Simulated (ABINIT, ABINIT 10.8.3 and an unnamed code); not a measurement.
**Do two plane-wave codes agree on KZnF3 (Pm-3m)?**

Aim: repeat a many-body step on KZnF3 (Pm-3m) in a second program.

Program: ABINIT 10.8.3 and the unnamed code. Level of theory: LDA and many-body steps on it, plane waves. Results are calculated unless marked as measured.

## Step 1: Starting point

Symmetry: Pm-3m, No. 221, cubic system. The conventional cell has a = 4.050 Å, b = 4.050 Å, c = 4.050 Å, α = 90.00°, β = 90.00°, γ = 90.00°. Nearest to K lie 12 F at 2.86 Å. Nearest to Zn lie 6 F at 2.03 Å. Nearest to F lie 2 Zn at 2.03 Å and 4 K at 2.86 Å. Farther neighbours and most contacts between anions are not listed.

The cell and positions come from the Crystallography Open Database and are kept as given unless a step says otherwise.

## Step 2: Empty states on the mesh, 2×2×2 mesh, 83 bands

This step: ABINIT 10.8.3; DFT, LDA, plane waves, norm-conserving pseudopotentials.

The sums over transitions need many empty states on a uniform mesh; this step solves for them.

run.abi

```
acell 3*1.0 Angstrom
rprim 
  4.050000000000 0.000000000000 0.000000000000
  0.000000000000 4.050000000000 0.000000000000
  0.000000000000 0.000000000000 4.050000000000
ntypat 3
znucl 19 30 9
natom 5
typat 1 2 3 3 3
xred 
  0.000000000000 0.000000000000 0.000000000000
  0.500000000000 0.500000000000 0.500000000000
  0.500000000000 0.500000000000 0.000000000000
  0.000000000000 0.500000000000 0.500000000000
  0.500000000000 0.000000000000 0.500000000000
pp_dirpath "pseudos"
pseudos "K.upf, Zn.upf, F.upf"
ecut 36
ngkpt 2 2 2
nshiftk 1
shiftk 0 0 0
kptopt 1
chksymbreak 0
irdden 1
istwfk *1
nband 83
prtvol 0
optdriver 6
gwr_task "HDIAGO"
paral_kgb 0
occopt 1
indata_prefix "in"
outdata_prefix "out"
tmpdata_prefix "tmp"
```

Launch:

```
$ OMP_NUM_THREADS=1 mpirun -n 56 abinit run.abi > log
```

Output:

```text
.Version 10.8.3 of ABINIT. v10.8.2 released Aug 2026.

 Symmetries : space group Pm -3 m (#221); Bravais cP (primitive cubic)
[... echo of the input left out ...]
== DATASET  1 ==================================================================
-   mpi_nproc: 56, omp_nthreads: 1 (-1 if OMP is not activated)

--- !DatasetInfo
iteration_state: {dtset: 1, }
dimensions: {natom: 5, nkpt: 4, mband: 83, nsppol: 1, nspinor: 1, nspden: 1, mpw: 4680, }
cutoff_energies: {ecut:  36.0, pawecutdg:  -1.0, }
[...]
Indirect band gap semiconductor
 Fundamental gap:     3.736 (eV)
   VBM:     1.578 (eV) at k: [ 5.0000E-01,  5.0000E-01,  5.0000E-01]
   CBM:     5.314 (eV) at k: [ 0.0000E+00,  0.0000E+00,  0.0000E+00]
 Direct gap:         5.433 (eV) at k: [ 0.0000E+00,  0.0000E+00,  0.0000E+00]

== END DATASET(S) ==============================================================
================================================================================

 -outvars: echo values of variables after computation  --------
           etotal      0.0000000000E+00
            nband          83
             nkpt           4
          spgroup         221
 [... the other variables as echoed above ...]

 Calculation completed.
```

It took 22 s on 56 MPI ranks of Arm Neoverse N1, host not shared; peak memory 18 GiB.

Numbers from this step:

```yaml
gap: 3.736 eV
k_of_the_valence_top: 0.5, 0.5, 0.5
k_of_the_conduction_bottom: 0, 0, 0
least_direct_gap: 5.433 eV
k_points_computed: 4
lowest_point_of_the_top_converged_band_above_the_valence_top: 43.59 eV
```

On this mesh the gap is 3.736 eV.

The density comes from a self-consistent run that is not shown.

## Step 3: Screening, 2×2×2 mesh, 75 bands, screening to 122.5 eV

The RPA dielectric matrix is built and inverted for each q.

This step: RPA screening on LDA, plane waves, norm-conserving pseudopotentials.

Changes to run.abi since step 2:

```diff
@@ -23,10 +23,12 @@
 chksymbreak 0
-irdden 1
 istwfk *1
-nband 83
-prtvol 0
-optdriver 6
-gwr_task "HDIAGO"
-paral_kgb 0
 occopt 1
+irdwfk 1
+optdriver 3
+nband 75
+ecuteps 4.5
+inclvkb 2
+awtr 1
+symchi 1
+fftalg 112
 indata_prefix "in"
```

Output:

```text
.Version 10.8.3 of ABINIT. v10.8.2 released Aug 2026.

 Symmetries : space group Pm -3 m (#221); Bravais cP (primitive cubic)
[... echo of the input left out ...]
== DATASET  1 ==================================================================
-   mpi_nproc: 56, omp_nthreads: 1 (-1 if OMP is not activated)

--- !DatasetInfo
iteration_state: {dtset: 1, }
dimensions: {natom: 5, nkpt: 4, mband: 75, nsppol: 1, nspinor: 1, nspden: 1, mpw: 4680, }
cutoff_energies: {ecut:  36.0, pawecutdg:  -1.0, }
electrons: {nelect:   5.00000000E+01, charge:   0.00000000E+00, occopt:   1.00000000E+00, tsmear:   1.00000000E-02, }

 SCREENING: Calculation of the susceptibility and dielectric matrices

 Based on a program developped by R.W. Godby, V. Olevano, G. Onida, and L. Reining.
 Incorporated in ABINIT by V. Olevano, G.-M. Rignanese, and M. Torrent.
.Using double precision arithmetic ; gwpc =  8

[... cell and pseudopotentials left out ...]
--------------------------------------------------------------------------------

 ==== K-mesh for the wavefunctions ====
 Number of points in the irreducible wedge :     4
[... list of points left out ...]
 Together with 48 symmetry operations and time-reversal symmetry
 yields     8 points in the full Brillouin Zone.

 ==== Q-mesh for the screening function ====
 Number of points in the irreducible wedge :     4
[... list of points left out ...]
 Together with 48 symmetry operations and time-reversal symmetry
 yields     8 points in the full Brillouin Zone.

 setmesh: FFT mesh size selected  =    27x   27x   27
          total number of points  =        19683

 vcoul_init : cutoff-mode = AUXILIARY_FUNCTION
 q-points for optical limit:   1
     1)      0.000010    0.000020    0.000030

- screening: taking advantage of time-reversal symmetry
- Maximum band index for partially occupied states nbvw = 25
- Remaining bands to be divided among processors   nbcw = 50
- Number of bands treated by each node ~0

 Number of electrons calculated from density =   50.0000; Expected =   50.0000
 average of density, n =  0.111534
 r_s =    1.2887
 omega_plasma =   32.2151 [eV]

 calculating chi0 at frequencies [eV] :
  1    0.000000E+00    0.000000E+00
  2    0.000000E+00    3.221512E+01

--------------------------------------------------------------------------------
  q-point number  1        q = ( 0.000000, 0.000000, 0.000000) [r.l.u.]
--------------------------------------------------------------------------------
[... chi0 elements left out ...]
 For q-point:  0.000010 0.000020 0.000030
  dielectric constant =   2.3817
  dielectric constant without local fields =   2.5171

  Average fulfillment of the sum rule on Im[epsilon] for q-point    1 :     28.69  [%]
[... wings left out ...]
  q-point number  2        q = ( 0.500000, 0.000000, 0.000000) [r.l.u.]
--------------------------------------------------------------------------------
[... chi0 elements left out ...]
  Average fulfillment of the sum rule on Im[epsilon] for q-point    2 :     35.01  [%]

 [... 2 further q-points ...]
```

It took 7 s on 56 MPI ranks; peak memory 6.9 GiB; 6.2 min of CPU time.

Numbers from this step:

| Property | Result |
| --- | --- |
| ε∞ with local fields, on this mesh, along the program's q direction | 2.382 |
| the same without local fields | 2.517 |
| plasma frequency | 32.22 eV |
| plane waves in the screening matrix | 203 |

Local fields lower ε∞ by 5 %. On a Γ-centred mesh this coarse the value itself is usually too large, while a short band sum pulls it down.

## Step 4: ABINIT, norm-conserving, Godby-Needs plasmon pole

The self-energy is evaluated for the states that the input lists, and the levels follow from it, in one-shot runs by the linearised quasiparticle equation.

This step: G0W0 on LDA, plane waves, norm-conserving pseudopotentials.

Changes to run.abi since step 3:

```diff
@@ -26,9 +26,18 @@
 irdwfk 1
-optdriver 3
+optdriver 4
 nband 75
+gwcalctyp 0
+ecutsigx 36
+symsigma 1
+nkptgw 2
+kptgw 
+  0.5000000000 0.5000000000 0.5000000000
+  0.0000000000 0.0000000000 0.0000000000
+bdgw 
+  24 28
+  23 28
 ecuteps 4.5
-inclvkb 2
-awtr 1
-symchi 1
-fftalg 112
+irdscr 1
+ppmodel 1
+fftgw 11
 indata_prefix "in"
```

Output:

```text
.Version 10.8.3 of ABINIT. v10.8.2 released Aug 2026.

 Symmetries : space group Pm -3 m (#221); Bravais cP (primitive cubic)
[... echo of the input left out ...]
== DATASET  1 ==================================================================
-   mpi_nproc: 56, omp_nthreads: 1 (-1 if OMP is not activated)

--- !DatasetInfo
iteration_state: {dtset: 1, }
dimensions: {natom: 5, nkpt: 4, mband: 75, nsppol: 1, nspinor: 1, nspden: 1, mpw: 4680, }
cutoff_energies: {ecut:  36.0, pawecutdg:  -1.0, }
electrons: {nelect:   5.00000000E+01, charge:   0.00000000E+00, occopt:   1.00000000E+00, tsmear:   1.00000000E-02, }

 SIGMA: Calculation of the GW corrections

 Based on a program developped by R.W. Godby, V. Olevano, G. Onida, and L. Reining.
 Incorporated in ABINIT by V. Olevano, G.-M. Rignanese, and M. Torrent.
.Using double precision arithmetic ; gwpc =  8

[... cell and pseudopotentials left out ...]
--------------------------------------------------------------------------------

 ==== K-mesh for the wavefunctions ====
 Number of points in the irreducible wedge :     4
[... list of points left out ...]
 Together with 48 symmetry operations and time-reversal symmetry
 yields     8 points in the full Brillouin Zone.

 ==== Q-mesh for screening function ====
 Number of points in the irreducible wedge :     4
[... list of points left out ...]
 Together with 48 symmetry operations and time-reversal symmetry
 yields     8 points in the full Brillouin Zone.

 vcoul_init : cutoff-mode = AUXILIARY_FUNCTION
 q-points for optical limit:   1
     1)      0.000010    0.000020    0.000030
 setmesh: FFT mesh size selected  =    24x   24x   24
          total number of points  =        13824

 Number of electrons calculated from density =   50.0000; Expected =   50.0000
 average of density, n =  0.111534
 r_s =    1.2887
 omega_plasma =   32.2151 [eV]

 === KS Band Gaps ===
  >>>> For spin  1
   Minimum direct gap =   5.4333 [eV], located at k-point      :   0.0000  0.0000  0.0000
   Fundamental gap    =   3.7358 [eV], Top of valence bands at :   0.5000  0.5000  0.5000
                                       Bottom of conduction at :   0.0000  0.0000  0.0000
 SIGMA fundamental parameters:
 PLASMON POLE MODEL  1
 number of plane-waves for SigmaX                 4625
 number of plane-waves for SigmaC and W            203
 number of plane-waves for wavefunctions          4625
 number of bands                                    75
 number of independent spin polarizations            1
 number of spinorial components                      1
 number of k-points in IBZ                           4
 number of q-points in IBZ                           4
 number of symmetry operations                      48
 number of k-points in BZ                            8
 number of q-points in BZ                            8
 number of frequencies for dSigma/dE                 9
 frequency step for dSigma/dE [eV]                0.25
 number of omega for Sigma on real axis              0
 max omega for Sigma on real axis  [eV]           0.00
 zcut for avoiding poles [eV]                     0.10

 EPSILON^-1 parameters (SCR file):
 dimension of the eps^-1 matrix on file            203
 dimension of the eps^-1 matrix used               203
 number of plane-waves for wavefunctions          4625
 number of bands                                    75
 number of q-points in IBZ                           4
 number of frequencies                               2
 number of real frequencies                          1
 number of imag frequencies                          1

 matrix elements of self-energy operator (all in [eV])

 Perturbative Calculation

--- !SelfEnergy_ee
iteration_state: {dtset: 1, }
kpoint     : [   0.500,    0.500,    0.500, ]
spin       : 1
KS_gap     :    8.371
QP_gap     :   12.776
Delta_QP_KS:    4.405
data: !SigmaeeData |
     Band     E0 <VxcDFT>   SigX SigC(E0)      Z dSigC/dE  Sig(E)    E-E0       E
       24   1.578 -28.882 -36.326   5.343   0.820  -0.219 -30.605  -1.724  -0.146
       25   1.578 -28.882 -36.326   5.343   0.820  -0.219 -30.605  -1.724  -0.146
       26   9.949 -11.845  -5.795  -3.012   0.883  -0.133  -9.163   2.682  12.630
       27   9.949 -11.845  -5.795  -3.012   0.883  -0.133  -9.163   2.682  12.630
       28   9.949 -11.845  -5.795  -3.012   0.883  -0.133  -9.163   2.682  12.630

--- !SelfEnergy_ee
iteration_state: {dtset: 1, }
kpoint     : [   0.000,    0.000,    0.000, ]
spin       : 1
KS_gap     :    5.433
QP_gap     :    9.391
Delta_QP_KS:    3.958
data: !SigmaeeData |
     Band     E0 <VxcDFT>   SigX SigC(E0)      Z dSigC/dE  Sig(E)    E-E0       E
       23  -0.120 -22.302 -29.749   5.449   0.806  -0.241 -23.912  -1.611  -1.730
       24  -0.120 -22.302 -29.749   5.449   0.806  -0.241 -23.912  -1.611  -1.730
       25  -0.120 -22.302 -29.749   5.449   0.806  -0.241 -23.912  -1.611  -1.730
       26   5.314 -13.917  -8.336  -2.897   0.874  -0.144 -11.570   2.347   7.661
       27  10.205 -10.303  -4.442  -2.885   0.892  -0.121  -7.648   2.655  12.860
       28  10.205 -10.303  -4.442  -2.885   0.892  -0.121  -7.648   2.655  12.860

== END DATASET(S) ==============================================================
================================================================================

 -outvars: echo values of variables after computation  --------
           etotal      0.0000000000E+00
            nband          75
             nkpt           4
          spgroup         221
 [... the other variables as echoed above ...]

 Calculation completed.
```

It took 5.4 s on 56 MPI ranks; peak memory 2.4 GiB; 4.8 min of CPU time.

This step gave:

```
G0W0 gap on the points computed              : 7.807 eV
starting gap on the mesh                     : 3.736 eV
k of the valence top                         : 0.5, 0.5, 0.5
k of the conduction bottom                   : 0, 0, 0
Z at the valence top                         : 0.82
Z at the conduction bottom                   : 0.874
least direct G0W0 gap on the computed points : 9.391 eV
```

The gap on the mesh goes from 3.74 eV to 7.81 eV, a correction of +4.07 eV.

[end of part 1 of 2]

[Paths, hosts, dates, memory and timing lines, banners, echoed tables and standing remarks are left out of the program output.]

[Logs are printed without paths, hosts, clocks, repeated set-up lines and the standing remarks that a program may print on its own settings, such as how far it seeks lower states.]

[Runs of the session that timed out or met a known fault of the program may be left out.]

[Hosts, paths, dates, database ids (printed as entryN), source tags and the programs' standing remarks are cut or masked in the printed files.]

[G0W0 gaps are taken among the corrected bands and points alone; a level outside them can change the order at an edge.]

[Where the unnamed code stands beside ABINIT at settings called matched, ABINIT's density can come from a denser mesh and the files from another edition; pairs whose starting gaps differed by over 0.03 eV were left out, so agreement reads better than it is.]
